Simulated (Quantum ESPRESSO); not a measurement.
# InP (F-43m): potentials for phonons

Wanted: the same phonon run on InP (F-43m) at several levels.

Program: Quantum ESPRESSO 7.5. Level of theory: DFT LDA, scalar-relativistic, plane waves, PseudoDojo norm-conserving pseudopotentials. Results are calculated unless marked as measured.

**What experiment says.**

“Universal growth of ultra-thin III–V semiconductor single crystals” (2020, pmc:7414113) reports for InP, zinc blende, by Raman, 532 nm excitation (bulk InP reference crystal): Raman mode (TO, bulk) 306 cm⁻¹ [bulk reference spectrum shown in the supplement; assignment to TO implied by order].

The database entry behind the starting cell differs from later determinations by our own check (0.1 to 0.3 % short, probably kX units), so it need not match the best structure at ambient conditions.

## (1) The structure

The structure is cubic, space group F-43m (No. 216). The conventional cell has a = 5.861 Å, b = 5.861 Å, c = 5.861 Å, α = 90.00°, β = 90.00°, γ = 90.00°. In has 4 P at 2.54 Å nearest. P has 4 In at 2.54 Å nearest. Farther neighbours are not listed.

Structure file:

```cif
data_structure
_symmetry_space_group_name_H-M 'P 1'
_symmetry_Int_Tables_number 1
_cell_length_a 4.1444
_cell_length_b 4.1444
_cell_length_c 4.1444
_cell_angle_alpha 60.000
_cell_angle_beta 60.000
_cell_angle_gamma 60.000
_cell_volume 50.33
loop_
_atom_site_label
_atom_site_type_symbol
_atom_site_fract_x
_atom_site_fract_y
_atom_site_fract_z
_atom_site_occupancy
In1 In 0.00000 0.00000 0.00000 1
P2 P 0.25000 0.25000 0.25000 1
```

## (2) A probe with smearing

Before anything dear is run, a loose run with smearing shows whether this is a metal and how far the cell is from rest.

File probe.in:

```
&CONTROL
  calculation = 'scf'
  prefix      = 'x'
  outdir      = './tmp'
  pseudo_dir  = './pseudo'
  tprnfor     = .true.
  tstress     = .true.
  verbosity   = 'high'
/
&SYSTEM
  ibrav       = 0
  nat         = 2
  ntyp        = 2
  ecutwfc     = 70.0
  occupations = 'smearing'
  smearing    = 'gaussian'
  degauss     = 0.01
/
&ELECTRONS
  conv_thr         = 1.0d-07
  mixing_beta      = 0.7
  electron_maxstep = 100
/
ATOMIC_SPECIES
 In    114.8180  In.upf
 P      30.9738  P.upf
CELL_PARAMETERS angstrom
    -2.930500000    0.000000000    2.930500000
     0.000000000    2.930500000    2.930500000
    -2.930500000    2.930500000    0.000000000
ATOMIC_POSITIONS crystal
 In     0.000000000   0.000000000   0.000000000
 P      0.250000000   0.250000000   0.250000000
K_POINTS automatic
 6 6 6 0 0 0
```

On the command line:

```bash
$ OMP_NUM_THREADS=1 mpirun -n 16 pw.x -nk 16 -in probe.in > probe.out
```

Output:

```text
[banners, grids, parts of the stress and lines that vanish by symmetry left out]
Program PWSCF v.7.5
     Message from routine setup:
     using ibrav=0 with symmetry is DISCOURAGED, use correct ibrav instead
[...]
kinetic-energy cutoff     =      70.0000  Ry
     charge density cutoff     =     280.0000  Ry
     scf convergence threshold =      1.0E-07
[...]
Exchange-correlation= SLA  PW   NOGX NOGC
                           (   1   4   0   0   0   0   0)
[...]
24 Sym. Ops. (no inversion) found
[...]
(     0          1          0      )
                  (     0          0          1      )
[...]
(  0.0000000  1.0000000  0.0000000 )
                  ( -0.0000000 -0.0000000  1.0000000 )
[...]
(     1          0         -1      )
                  (     0          0         -1      )
[...]
(  0.0000000  1.0000000  0.0000000 )
[...]
(    -1          0          1      )
                  (    -1          0          0      )
[...]
( -0.0000000 -0.0000000  1.0000000 )
                  (  0.0000000 -1.0000000 -0.0000000 )
[...]
number of k points=    16  Gaussian smearing, width (Ry)=  0.0100
[...]
End of self-consistent calculation
[...]
the Fermi energy is     7.1494 ev
!    total energy              =    -146.43743373 Ry
[...]
convergence has been achieved in   6 iterations
[...]
atom    1 type  1   force =     0.00000000    0.00000000   -0.00000000
     atom    2 type  2   force =    -0.00000000    0.00000000   -0.00000000
[...]
Total force =     0.000000     Total SCF correction =     0.000000
[...]
total   stress  (Ry/bohr**3)                   (kbar)     P=      -13.91
[...]
XML data file, charge density, pseudopotentials, collected wavefunctions

   JOB DONE.
```

Run time: 2 s. Hardware: 16 MPI ranks of Intel Xeon 6975P-C (Granite Rapids), shared host; 26 s of CPU time.

This step gave:

```
volume per atom   : 25.17 Å³
pressure          : -1.391 GPa
gap on the k-mesh : 0.4830 eV
```

A gap of 0.48 eV opens on this mesh, so the crystal is taken as an insulator; the start stands at -1.4 GPa.

## (3) Relaxing the cell and atoms

Frequencies change by per cents with a per cent of volume, so the structure is first brought to rest at this level of theory.

File relax.in:

```
&CONTROL
  calculation   = 'vc-relax'
  prefix        = 'x'
  outdir        = './tmp'
  pseudo_dir    = './pseudo'
  tprnfor       = .true.
  tstress       = .true.
  forc_conv_thr = 2.0d-05
  etot_conv_thr = 1.0d-07
  nstep         = 40
/
&SYSTEM
  ibrav       = 0
  nat         = 2
  ntyp        = 2
  ecutwfc     = 70.0
  occupations = 'fixed'
  nbnd        = 11
/
&ELECTRONS
  conv_thr         = 1.0d-11
  mixing_beta      = 0.7
  electron_maxstep = 100
/
&IONS
/
&CELL
  press_conv_thr = 0.2
/
ATOMIC_SPECIES
 In    114.8180  In.upf
 P      30.9738  P.upf
CELL_PARAMETERS angstrom
    -2.930500000    0.000000000    2.930500000
     0.000000000    2.930500000    2.930500000
    -2.930500000    2.930500000    0.000000000
ATOMIC_POSITIONS crystal
 In     0.000000000   0.000000000   0.000000000
 P      0.250000000   0.250000000   0.250000000
K_POINTS automatic
 12 12 12 0 0 0
```

On the command line:

```bash
$ OMP_NUM_THREADS=1 mpirun -n 16 pw.x -nk 16 -in relax.in > relax.out
```

Output:

```text
[banners, grids, parts of the stress and lines that vanish by symmetry left out]
[banner, memory and clock lines left out]
Program PWSCF v.7.5

[...]
kinetic-energy cutoff     =      70.0000  Ry
     charge density cutoff     =     280.0000  Ry
     scf convergence threshold =      1.0E-11
[...]
energy convergence thresh.=      1.0E-07
     force convergence thresh. =      2.0E-05
     press convergence thresh. =      2.0E-01
     Exchange-correlation= SLA  PW   NOGX NOGC
                           (   1   4   0   0   0   0   0)
[...]
24 Sym. Ops. (no inversion) found
[...]
number of k points=    72
[...]
End of self-consistent calculation
[...]
highest occupied, lowest unoccupied level (ev):     6.8811    7.3681
!    total energy              =    -146.43854526 Ry
[...]
convergence has been achieved in  11 iterations
[...]
atom    1 type  1   force =     0.00000000    0.00000000    0.00000000
     atom    2 type  2   force =    -0.00000000   -0.00000000    0.00000000
     Total force =     0.000000     Total SCF correction =     0.000000
[...]
total   stress  (Ry/bohr**3)                   (kbar)     P=      -13.40
[...]
number of bfgs steps    =   0
[...]
CELL_PARAMETERS (angstrom)
[...]
ATOMIC_POSITIONS (crystal)
In              -0.0000000000        0.0000000000       -0.0000000000
P                0.2500000000        0.2500000000        0.2500000000
[...]
New effective cutoffs (rho, wfc):  280.62   70.32
[...]
End of self-consistent calculation
[...]
highest occupied, lowest unoccupied level (ev):     6.9692    7.4937
!    total energy              =    -146.43872065 Ry
[...]
convergence has been achieved in   5 iterations
[...]
atom    1 type  1   force =     0.00000000    0.00000000    0.00000000
     atom    2 type  2   force =     0.00000000    0.00000000    0.00000000
     Total force =     0.000000     Total SCF correction =     0.000000
[...]
total   stress  (Ry/bohr**3)                   (kbar)     P=       -8.87
[...]
number of bfgs steps    =   1
[...]
CELL_PARAMETERS (angstrom)
[...]
ATOMIC_POSITIONS (crystal)
In              -0.0000000000        0.0000000000       -0.0000000000
P                0.2500000000        0.2500000000        0.2500000000
[...]
New effective cutoffs (rho, wfc):  282.55   70.80
[...]
End of self-consistent calculation
[...]
highest occupied, lowest unoccupied level (ev):     7.1031    7.6840
!    total energy              =    -146.43884643 Ry
[...]
convergence has been achieved in   8 iterations
[...]
atom    1 type  1   force =     0.00000000   -0.00000000    0.00000000
     atom    2 type  2   force =    -0.00000000    0.00000000    0.00000000
     Total force =     0.000000     Total SCF correction =     0.000000
[...]
total   stress  (Ry/bohr**3)                   (kbar)     P=       -1.78
[...]
number of bfgs steps    =   2
[...]
CELL_PARAMETERS (angstrom)
[...]
ATOMIC_POSITIONS (crystal)
[...]
New effective cutoffs (rho, wfc):  283.04   70.92
[...]
End of self-consistent calculation
[...]
highest occupied, lowest unoccupied level (ev):     7.1369    7.7318
!    total energy              =    -146.43885153 Ry
[...]
convergence has been achieved in   7 iterations
[...]
atom    1 type  1   force =     0.00000000    0.00000000    0.00000000
     atom    2 type  2   force =     0.00000000    0.00000000    0.00000000
     Total force =     0.000000     Total SCF correction =     0.000000
[...]
total   stress  (Ry/bohr**3)                   (kbar)     P=        0.04
[...]
number of bfgs steps    =   3
[...]
small trust_radius: resetting bfgs history
[...]
CELL_PARAMETERS (angstrom)
[...]
ATOMIC_POSITIONS (crystal)
[...]
New effective cutoffs (rho, wfc):  283.03   70.92
[...]
End of self-consistent calculation
[...]
highest occupied, lowest unoccupied level (ev):     7.1366    7.7314
!    total energy              =    -146.43885153 Ry
[...]
convergence has been achieved in   3 iterations
[...]
atom    1 type  1   force =     0.00000000    0.00000000    0.00000000
     atom    2 type  2   force =    -0.00000000    0.00000000   -0.00000000
     Total force =     0.000000     Total SCF correction =     0.000000
[...]
total   stress  (Ry/bohr**3)                   (kbar)     P=        0.03
[...]
bfgs converged in   5 scf cycles and   4 bfgs steps
[...]
End of BFGS Geometry Optimization
     Final enthalpy           =    -146.4388515267 Ry
     File ./tmp/x.bfgs deleted, as requested
[...]
CELL_PARAMETERS (angstrom)
[...]
ATOMIC_POSITIONS (crystal)
In              -0.0000000000        0.0000000000       -0.0000000000
P                0.2500000000        0.2500000000        0.2500000000
[...]
Final scf calculation at the relaxed structure.
[...]
kinetic-energy cutoff     =      70.0000  Ry
     charge density cutoff     =     280.0000  Ry
     scf convergence threshold =      1.0E-13
[...]
press convergence thresh. =      2.0E-01
     Exchange-correlation= SLA  PW   NOGX NOGC
                           (   1   4   0   0   0   0   0)
[...]
24 Sym. Ops. (no inversion) found
[...]
number of k points=    72
[...]
c_bands:  1 eigenvalues not converged
     c_bands:  1 eigenvalues not converged
[...]
End of self-consistent calculation
[...]
highest occupied, lowest unoccupied level (ev):     7.1366    7.7314
!    total energy              =    -146.43884934 Ry
[...]
convergence has been achieved in  13 iterations
[...]
atom    1 type  1   force =    -0.00000000    0.00000000   -0.00000000
     atom    2 type  2   force =    -0.00000000    0.00000000    0.00000000
     Total force =     0.000000     Total SCF correction =     0.000000
[...]
total   stress  (Ry/bohr**3)                   (kbar)     P=       -0.01
[...]
XML data file, charge density, pseudopotentials, collected wavefunctions
```

Wall time 19 s (16 MPI ranks).

The steps of the relaxation:

```csv
step,energy less that of the first step (eV),largest force (eV/Å),pressure (GPa),volume (Å³)
1,0.0000,0.0000,-1.34,50.33
2,-0.0024,0.0000,-0.89,49.99
3,-0.0041,0.0000,-0.18,49.48
4,-0.0042,0.0000,0.00,49.35
5,-0.0042,0.0000,0.00,49.35
6,-0.0041,0.0000,0.00,49.35
```

```
conventional cell, symmetrised  before  after  change
                         a (Å)   5.861  5.823  -0.7 %
                         b (Å)   5.861  5.823  -0.7 %
                         c (Å)   5.861  5.823  -0.7 %
              volume (Å³/atom)   25.17  24.68  -1.9 %
```

The relaxed structure:

```
In P
1.0
    -2.91134    0.00000    2.91134
     0.00000    2.91134    2.91134
    -2.91134    2.91134    0.00000
In P
1 1
Direct
  0.00000 0.00000 0.00000
  0.25000 0.25000 0.25000
```

The last row of the table of steps is pw.x's closing run on a basis chosen anew for the final cell, so its energy can jump.

Numbers from this step:

* volume per atom: 24.68 Å³
* pressure: -0.001 GPa
* gap on the k-mesh: 0.5948 eV

The volume changes by -1.9 % from the cell with which this run began.

## (4) Self-consistent run for the response

The response is built on this ground state, so it is converged far tighter than an energy would need. With a gap, occupations are fixed, which also allows the response to an electric field.

File scf.in:

```
&CONTROL
  calculation = 'scf'
  prefix      = 'x'
  outdir      = './tmp'
  pseudo_dir  = './pseudo'
  tprnfor     = .true.
  tstress     = .true.
/
&SYSTEM
  ibrav       = 0
  nat         = 2
  ntyp        = 2
  ecutwfc     = 70.0
  occupations = 'fixed'
  nbnd        = 11
/
&ELECTRONS
  conv_thr         = 1.0d-12
  mixing_beta      = 0.7
  electron_maxstep = 100
/
ATOMIC_SPECIES
 In    114.8180  In.upf
 P      30.9738  P.upf
CELL_PARAMETERS angstrom
    -2.911342492    0.000000000    2.911342492
     0.000000000    2.911342492    2.911342492
    -2.911342492    2.911342492    0.000000000
ATOMIC_POSITIONS crystal
 In     0.000000000   0.000000000   0.000000000
 P      0.250000000   0.250000000   0.250000000
K_POINTS automatic
 12 12 12 0 0 0
```

On the command line:

```bash
$ OMP_NUM_THREADS=1 mpirun -n 16 pw.x -nk 16 -in scf.in > scf.out
```

Output:

```text
[banners, grids, parts of the stress and lines that vanish by symmetry left out]
[banner, memory and clock lines left out]
Program PWSCF v.7.5

[...]
kinetic-energy cutoff     =      70.0000  Ry
     charge density cutoff     =     280.0000  Ry
     scf convergence threshold =      1.0E-12
[...]
Exchange-correlation= SLA  PW   NOGX NOGC
                           (   1   4   0   0   0   0   0)
[...]
24 Sym. Ops. (no inversion) found
[...]
number of k points=    72
[...]
End of self-consistent calculation
[...]
highest occupied, lowest unoccupied level (ev):     7.1366    7.7314
!    total energy              =    -146.43884934 Ry
[...]
convergence has been achieved in  11 iterations
[...]
atom    1 type  1   force =    -0.00000000   -0.00000000   -0.00000000
     atom    2 type  2   force =    -0.00000000   -0.00000000   -0.00000000
     Total force =     0.000000     Total SCF correction =     0.000000
[...]
total   stress  (Ry/bohr**3)                   (kbar)     P=       -0.01
[...]
XML data file, charge density, pseudopotentials, collected wavefunctions
```

It took 6.2 s on 16 MPI ranks; 93 s of CPU time.

The cell stands at -0.001 GPa, close enough for phonons.

(Part 1 of 3 ends here.)

[Host names and launcher messages were left out of these logs when they were recorded.]

[Logs are printed without paths, hosts, clocks, repeated set-up lines and the standing remarks that a program may print on its own settings, such as how far it seeks lower states.]

[Hosts, paths, dates, database ids (printed as entryN), source tags and the programs' standing remarks are cut or masked in the printed files.]
